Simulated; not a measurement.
**V_Cs in CsGeCl3 (R3m), charge −1**

One charge state (−1) of a vacancy in CsGeCl3 (R3m), run in a cell of 40 host atoms with 1 Cs taken out.

Program: an electronic-structure code. Level of theory: plane-wave PAW DFT, PBEsol; relaxation and single points of a defect supercell at fixed charge in a uniform background. Results are calculated unless marked as measured.

Report form: the programs' logs are mostly left out.

## (1) The starting structure

The cell holds 39 atoms: 8 Ge, 24 Cl and 7 Cs. Its edges and angles: a = 10.572 Å, b = 10.572 Å, c = 10.572 Å, α = 89.7°, β = 89.7°, γ = 89.7°. It derives from CsGeCl3 (space group R3m). Nearest the centre at fractional (0.498, 0.498, 0.498): Cl9 at 3.73 Å, Cl8 at 3.73 Å, Cl22 at 3.73 Å, Cl12 at 3.73 Å, Cl23 at 3.73 Å, Cl14 at 3.73 Å, Cl32 at 3.73 Å, Cl19 at 3.73 Å. The cell carries charge −1.

Coordinates:

```xyz
39
Lattice="7.4566 4.3051 6.1350 -7.4566 4.3051 6.1350 0.0000 -8.6102 6.1350" Properties=species:S:1:pos:R:3 pbc="T T T"
Ge    0.0000    0.0000    4.6722
Cl    0.0000   -2.0391    5.9905
Cl   -1.7659    1.0195    5.9905
Cl    1.7659    1.0195    5.9905
Cs    0.0000   -4.3051   12.2275
Ge    0.0000   -4.3051    7.7397
Cl    0.0000   -6.3442    9.0580
Cl   -1.7659   -3.2856    9.0580
Cl    1.7659   -3.2856    9.0580
Cs   -3.7283    2.1525   12.2275
Ge   -3.7283    2.1525    7.7397
Cl   -3.7283    0.1135    9.0580
Cl   -5.4942    3.1721    9.0580
Cl   -1.9624    3.1721    9.0580
Cs   -3.7283   -2.1525   15.2950
Ge   -3.7283   -2.1525   10.8071
Cl   -3.7283   -4.1916   12.1254
Cl   -5.4942   -1.1330   12.1254
Cl   -1.9624   -1.1330   12.1254
Cs    3.7283    2.1525   12.2275
Ge    3.7283    2.1525    7.7397
Cl    3.7283    0.1135    9.0580
Cl    1.9624    3.1721    9.0580
Cl    5.4942    3.1721    9.0580
Cs    3.7283   -2.1525   15.2950
Ge    3.7283   -2.1525   10.8071
Cl    3.7283   -4.1916   12.1254
Cl    1.9624   -1.1330   12.1254
Cl    5.4942   -1.1330   12.1254
Cs    0.0000    4.3051   15.2950
Ge    0.0000    4.3051   10.8071
Cl    0.0000    2.2660   12.1254
Cl   -1.7659    5.3246   12.1254
Cl    1.7659    5.3246   12.1254
Cs    0.0000    0.0000   18.3625
Ge    0.0000    0.0000   13.8746
Cl    0.0000   -2.0391   15.1929
Cl   -1.7659    1.0195   15.1929
Cl    1.7659    1.0195   15.1929
```

The host's dielectric constants go in as inputs: (5.05, 5.05, 4.92) for the electrons alone, (20.45, 20.45, 16.14) with the ions, computed on the host (DFPT, PBEsol).

The cell's shortest repeat is 10.6 Å.

## (2) Relaxing the atoms, PBEsol

Each atom starts 0.05 Å or so off its site in a random direction: a symmetric start keeps its symmetry, and would miss off-centre moves and Jahn–Teller distortions. Forces are taken at one point at (¼, ¼, ¼). The cell holds 1 electron more than the neutral one, with a uniform background that keeps it neutral on the whole.

Input file qm1.relax/input.yaml:

```yaml
crystal:
  lattice:
    - [3.72831768, 2.15254522, 3.06748203]
    - [-3.72831768, 2.15254522, 3.06748203]
    - [0.0, -4.30509043, 3.06748203]
  atoms:
    - { symbol: Cs, position: [0.99539205, 0.99539205, 0.99539205] }
    - { symbol: Ge, position: [0.50771041, 0.50771041, 0.50771041] }
    - { symbol: Cl, position: [0.4930849, 0.4930849, 0.96672776] }
    - { symbol: Cl, position: [0.4930849, 0.96672776, 0.4930849] }
    - { symbol: Cl, position: [0.96672776, 0.4930849, 0.4930849] }
  supercell: [2, 2, 2]
  defects: [{ vacancy: 0 }]
total_charge: -1
basis:
  ecutwfc: 420
  xc_grid: 2
hamiltonian:
  xc: pbesol
kpoints:
  mp_grid: { grid: [1, 1, 1], shift: [0.25, 0.25, 0.25] }
scf:
  occupations: { method: fixed }
  max_iter: 60
output:
  forces: true
  charged_corrections:
    epsilon: [5.05, 5.05, 4.92]
    static_epsilon: [20.45, 20.45, 16.14]
relax:
  f_tol: 0.02
  max_steps: 80
  random_displacement: { amplitude: 0.05, seed: 3120 }
checkpoint:
  write: "../qm1.relax.run"
  compress: false
  write_wavefunctions: true
  write_every: 100000
```

Launch:

```bash
$ dft run input.yaml --threads 4 --pin off --max-ram 6594MiB --backend cpu --events-out ev --progress --plain --runs-dir out
```

Wall time 34 s (4 threads of Arm Neoverse V2, shared host); peak memory 1.6 GiB.

Relaxation path:

```
step  energy less that of the first step (eV)  largest force component (eV/Å)
   1                                   0.0000                          0.5526
   2                                  -0.1906                          0.1699
   3                                  -0.2384                          0.0298
   4                                  -0.2393                          0.0039
```

The atoms that moved most (Å, from the sites as typed, ahead of the random displacement, the mean shift of all atoms taken out):

```
atom      dx      dy     dz  length
Cl28   0.066  -0.033  0.104   0.127
Cl32  -0.002   0.071  0.101   0.124
Cl19  -0.060  -0.037  0.101   0.123
 Cl9   0.029  -0.098  0.035   0.108
 Cl8  -0.034  -0.096  0.028   0.105
Cl14  -0.068   0.075  0.029   0.105
Cl12  -0.098   0.020  0.028   0.104
Cl22   0.097   0.018  0.026   0.101
```

The relaxed structure:

```xyz
39
Lattice="7.4566 4.3051 6.1350 -7.4566 4.3051 6.1350 0.0000 -8.6102 6.1350" Properties=species:S:1:pos:R:3 pbc="T T T"
Ge    0.0023    0.0114    4.6797
Cl    0.0050   -2.0643    5.9330
Cl   -1.7965    1.0508    5.9311
Cl    1.8028    1.0531    5.9277
Cs    0.0026   -4.3206   12.2431
Ge    0.0020   -4.2821    7.7562
Cl   -0.0008   -6.3790    9.0019
Cl   -1.7972   -3.3698    9.0862
Cl    1.7977   -3.3723    9.0928
Cs   -3.7479    2.1769   12.2436
Ge   -3.7166    2.1578    7.7553
Cl   -3.8231    0.1446    9.0864
Cl   -5.5310    3.2042    9.0048
Cl   -2.0276    3.2585    9.0873
Cs   -3.7455   -2.1518   15.2874
Ge   -3.7064   -2.1294   10.8096
Cl   -3.7569   -4.1975   12.1020
Cl   -5.5201   -1.1353   12.1026
Cl   -2.0192   -1.1583   12.2268
Cs    3.7534    2.1782   12.2422
Ge    3.7209    2.1575    7.7543
Cl    3.8277    0.1424    9.0836
Cl    2.0301    3.2562    9.0856
Cl    5.5337    3.2029    9.0079
Cs    3.7508   -2.1539   15.2897
Ge    3.7142   -2.1294   10.8089
Cl    3.7654   -4.1961   12.1038
Cl    2.0315   -1.1545   12.2291
Cl    5.5321   -1.1358   12.0960
Cs    0.0025    4.3395   15.2869
Ge    0.0023    4.2936   10.8074
Cl    0.0009    2.3481   12.2266
Cl   -1.7631    5.3724   12.0994
Cl    1.7697    5.3693   12.0999
Cs    0.0028    0.0118   18.3304
Ge    0.0038    0.0112   13.8466
Cl    0.0050   -2.0269   15.1856
Cl   -1.7623    1.0280   15.1859
Cl    1.7658    1.0318   15.1881
```

The largest force component ends at 0.0039 eV/Å, within the tolerance of 0.02 eV/Å. The energy fell by 0.24 eV, counted from the randomly displaced start.

Neighbours of the ideal centre at the end:

```
atom  distance (Å)
 Cl8         3.820
 Cl9         3.822
Cl12         3.827
 Cl2         3.831
Cl22         3.831
Cl23         3.838
Cl14         3.838
 Cl3         3.842
 Cl4         3.848
Cl19         3.850
Cl28         3.857
Cl32         3.862
```

## (3) Levels and charges at this geometry

This run also reports how far each state near the gap is spread.

Input file qm1.point/input.yaml:

```yaml
crystal:
  checkpoint: "../qm1.relax.run"
  host: checkpoint
total_charge: -1
basis:
  ecutwfc: 420
  xc_grid: 2
hamiltonian:
  xc: pbesol
kpoints:
  mp_grid: { grid: [1, 1, 1], shift: [0.25, 0.25, 0.25] }
scf:
  occupations: { method: fixed }
  max_iter: 60
output:
  forces: true
  eigenvalues: true
  charged_corrections:
    epsilon: [5.05, 5.05, 4.92]
    static_epsilon: [20.45, 20.45, 16.14]
    defect_position: [0.499202, 0.499202, 0.499202]
  eigenstates: { localisation: true }
  populations: true
  band_densities: [{ bands: [v1, v1] }, { bands: [c1, c1] }]
  write_density: true
  write_potential: true
  volumetric_format: npy
  elf: true
checkpoint:
  read: "../qm1.relax.run"
  write: "../qm1.point.run"
  compress: false
  write_wavefunctions: false
  write_every: 100000
```

It took 10 s on 4 threads; peak memory 1.6 GiB.

States next to the filling edge at the first k-point, on the run's own zero (eigenstates.tsv). The participation number counts the atoms that a state is spread over, of 39; bands count from 0.

```
spin  band  energy (eV)  occupation  participation  largest share on  share
both   166        2.346        2.00           27.8              Ge31   0.06
both   167        2.401        2.00           23.7              Ge36   0.10
both   168        2.987        2.00           24.1               Ge6   0.07
both   169        2.988        2.00           24.1              Ge21   0.08
both   170        3.028        2.00           17.8              Ge36   0.12
both   171        3.519        2.00           24.7               Ge1   0.08
both   172        6.376        0.00           20.1              Ge36   0.09
both   173        6.377        0.00           20.1              Ge36   0.09
both   174        6.723        0.00           14.5              Ge26   0.10
both   175        6.729        0.00           23.4              Ge36   0.08
both   176        6.747        0.00           15.7              Ge36   0.12
```

Under PBEsol at one point at (¼, ¼, ¼), the highest filled state is spread over 25 of 39 atoms, and the lowest empty one, 2.86 eV above it, is spread over 20 of 39 atoms.

Valence electrons by atom (Löwdin), nearest atoms first, with the excess over far atoms of the same element, which can also hold differences between inequivalent host sites (the log counts sites from 0):

```
atom  distance from the centre (Å)  electrons  excess
 Cl8                          3.82      7.353  -0.019
 Cl9                          3.82      7.354  -0.018
Cl12                          3.83      7.353  -0.019
 Cl2                          3.83      7.360  -0.013
Cl22                          3.83      7.353  -0.019
Cl23                          3.84      7.353  -0.019
Cl14                          3.84      7.353  -0.019
 Cl3                          3.84      7.360  -0.012
```

Smooth density of the highest filled band in the ac plane at fractional y = 0.498, through the centre, with atoms of Cl and Cs within 0.45 Å of it.

Ten even steps from '_' (0.00 × 1e-2 Å⁻³) to '@' (1.59 × 1e-2 Å⁻³), each cell a mean:
```
____________________________________________________________
____________________________________________________________
____________________________________________________________
________________..__________________________________________
____________..--==::________________________::::..__________
____________::++**--________________________::==::__________
______________::::..________________________......__________
____________________________________________________________
____________________________________________________________
____________________________________________________________
____________________________________________________________
____________________________________________________________
____________________________________________________________
____________________________________________________________
____________________________________________________________
______________....__________________________________________
____________::++++::______________________..----::__________
____________--%%@@==..____________________..==**==..________
____________..==++--________________________::--::__________
________________..__________________________________________
____________________________________________________________
____________________________________________________________
____________________________________________________________
____________________________________________________________
```
Columns run along a (10.6 Å), rows up along c (10.6 Å). Atoms in or near the plane, at fractional coordinates: Cl at (0.24, 0.24), Cs at (0.50, 0.00), Cl at (0.24, 0.75), Cs at (0.00, 0.50), Cl at (0.76, 0.24), Cs at (0.00, 0.00), Cl at (0.76, 0.75).

Smooth density of the lowest empty band in the ac plane at fractional y = 0.498, through the centre, with atoms of Cl and Cs within 0.45 Å of it.

Ten steps, logarithmic in the rise over the least value, from '0' (-0.01 × 1e-3 Å⁻³) to '9' (5.82 × 1e-3 Å⁻³), each cell a mean:
```
012100000001121012110000001121
122211111111222122211111111222
012222333211221012222233211211
011234676421110011124677532110
011247999752100011136999863110
011258999963100011248999974210
011258999852100000147999974210
000125787631100000025788752110
001002344311000000002344322111
011100011110000000000111112221
111110000000000000000001111222
011000000000000000000000000110
012100000000000000000000001121
122211000000000000000000011222
012211111100000000011122111221
011223454310000000113555421110
011236887631000000135899852100
011258988852100000147999974110
001258889852100000147989974210
000136888642110000025788753110
000013454322110001002455432110
001000112112221111100122222221
111000011111221111110111111221
011000000001110011000001100110
```
Columns run along a (10.6 Å), rows up along c (10.6 Å). Atoms in or near the plane, at fractional coordinates: Cl at (0.24, 0.24), Cs at (0.50, 0.00), Cl at (0.24, 0.75), Cs at (0.00, 0.50), Cl at (0.76, 0.24), Cs at (0.00, 0.00), Cl at (0.76, 0.75).

ELF in the ac plane at fractional y = 0.498, through the centre, with atoms of Cl and Cs within 0.45 Å of it. It is the smooth field of the valence electrons, not physical close to the nuclei.

Values, 13 rows by 16 columns, each cell a mean:
```
0.57 0.83 0.28 0.03 0.03 0.14 0.77 0.69 0.59 0.84 0.28 0.03 0.03 0.14 0.75 0.68
0.66 0.30 0.21 0.59 0.61 0.26 0.20 0.60 0.66 0.31 0.16 0.54 0.63 0.31 0.20 0.59
0.03 0.18 0.76 0.82 0.81 0.79 0.21 0.02 0.03 0.10 0.68 0.85 0.78 0.83 0.32 0.03
0.01 0.24 0.79 0.79 0.77 0.82 0.33 0.01 0.00 0.20 0.76 0.84 0.73 0.85 0.39 0.02
0.40 0.15 0.31 0.70 0.74 0.55 0.14 0.00 0.00 0.07 0.45 0.72 0.75 0.46 0.12 0.33
0.77 0.76 0.21 0.07 0.12 0.06 0.01 0.00 0.00 0.00 0.04 0.11 0.10 0.09 0.62 0.82
0.25 0.85 0.45 0.01 0.00 0.00 0.00 0.00 0.00 0.00 0.00 0.00 0.00 0.22 0.83 0.49
0.82 0.69 0.16 0.13 0.19 0.10 0.02 0.00 0.00 0.01 0.08 0.18 0.17 0.08 0.51 0.83
0.28 0.11 0.42 0.78 0.80 0.61 0.17 0.00 0.00 0.10 0.53 0.78 0.81 0.57 0.13 0.22
0.01 0.27 0.82 0.75 0.74 0.83 0.34 0.01 0.00 0.20 0.77 0.82 0.67 0.86 0.43 0.02
0.07 0.14 0.70 0.85 0.84 0.73 0.16 0.08 0.10 0.08 0.60 0.85 0.83 0.79 0.25 0.06
0.77 0.42 0.15 0.47 0.49 0.16 0.34 0.76 0.79 0.47 0.12 0.42 0.51 0.21 0.29 0.72
0.44 0.85 0.34 0.02 0.02 0.19 0.82 0.56 0.42 0.85 0.35 0.01 0.02 0.17 0.80 0.58
```
Columns run along a (10.6 Å), rows up along c (10.6 Å). Atoms in or near the plane, at fractional coordinates: Cl at (0.24, 0.24), Cs at (0.50, 0.00), Cl at (0.24, 0.75), Cs at (0.00, 0.50), Cl at (0.76, 0.24), Cs at (0.00, 0.00), Cl at (0.76, 0.75).

## (4) A variation

The first relaxation is repeated from another random start, with a change in its input.

Input file qm1.try1/input.yaml:

```yaml
crystal:
  lattice:
    - [3.72831768, 2.15254522, 3.06748203]
    - [-3.72831768, 2.15254522, 3.06748203]
    - [0.0, -4.30509043, 3.06748203]
  atoms:
    - { symbol: Cs, position: [0.99539205, 0.99539205, 0.99539205] }
    - { symbol: Ge, position: [0.50771041, 0.50771041, 0.50771041] }
    - { symbol: Cl, position: [0.4930849, 0.4930849, 0.96672776] }
    - { symbol: Cl, position: [0.4930849, 0.96672776, 0.4930849] }
    - { symbol: Cl, position: [0.96672776, 0.4930849, 0.4930849] }
  supercell: [2, 2, 2]
  defects: [{ vacancy: 0 }]
total_charge: -1
basis:
  ecutwfc: 420
  xc_grid: 2
hamiltonian:
  xc: pbesol
kpoints:
  mp_grid: { grid: [1, 1, 1], shift: [0.25, 0.25, 0.25] }
scf:
  occupations: { method: fixed }
  max_iter: 60
output:
  forces: true
  charged_corrections:
    epsilon: [5.05, 5.05, 4.92]
    static_epsilon: [20.45, 20.45, 16.14]
    defect_position: [0.499202, 0.499202, 0.499202]
relax:
  f_tol: 0.1
  max_steps: 40
  random_displacement: { amplitude: 0.05, seed: 3221 }
```

It took 28 s on 4 threads; peak memory 1.6 GiB.

What was changed: loose forces. The energy moves by 0.9 meV alone, so this change doesn't matter here.

From the caveats of place-levels on the PBEsol run of this state at one point at (¼, ¼, ¼), each cut to its opening words:

- charge −1: how wide its charge is, is not read beside other atoms or cores, and a band state would take no correction

## (5) What came out

```yaml
charge: −1
total_moment: none, the run has no spin polarisation
energy_gained_in_the_first_finished_relaxation_of_this_state_as_set_up: 0.24 eV, from the randomly displaced start
largest_displacement_from_the_ideal_sites: 0.13 Å
atoms_nearest_to_the_centre: Cl 3.82, Cl 3.82, Cl 3.83, Cl 3.83, Cl 3.83, Cl 3.84, Cl 3.84, Cl 3.84, Cl 3.85, Cl 3.85, Cl 3.86, Cl 3.86 Å
correction_by_place_levels_image_charge_and_alignment_pbesol: 0.54 eV
highest_filled_state_at_the_first_k_point: spread over 25 of 39 atoms
lowest_empty_state_at_the_first_k_point: 2.86 eV above it, spread over 20 of 39 atoms
```

**Reading.** At charge −1 the cell relaxes by 0.24 eV from its start (a figure that depends in part on that start) in its first finished relaxation; after the last one (PBEsol) atoms stand up to 0.13 Å from the ideal sites; at the first k-point the highest filled state is spread over 25 of 39 atoms and the lowest empty one lies 2.86 eV above it. place-levels (PBEsol) holds charge −1 at 0 μB, and puts (0/−1) at -0.02 eV (with band filling) (no change of the lowest state) above the valence top, with a gap of 1.20 eV. The energy fell by 0.239 eV from the randomly displaced start; against the sites as typed, Cl28 ends farthest off, by 0.13 Å, once the mean shift is taken out. Limits: one k-point off the zone centre stands for the whole zone; PBEsol makes the gap too small and tends to spread out bound carriers; spin–orbit coupling, which can matter with heavy atoms, is left out.

[Logs are printed without paths, hosts, clocks, repeated set-up lines and the standing remarks that a program may print on its own settings, such as how far it seeks lower states.]

[Hosts, paths, dates, database ids (printed as entryN), source tags and the programs' standing remarks are cut or masked in the printed files.]

[A defect's name tells the site on which it was built; relaxed atoms can leave that site.]

[For some hosts the program warned that the k-mesh of the response run may be too coarse for force constants and the static dielectric constant; such warnings are not shown here.]
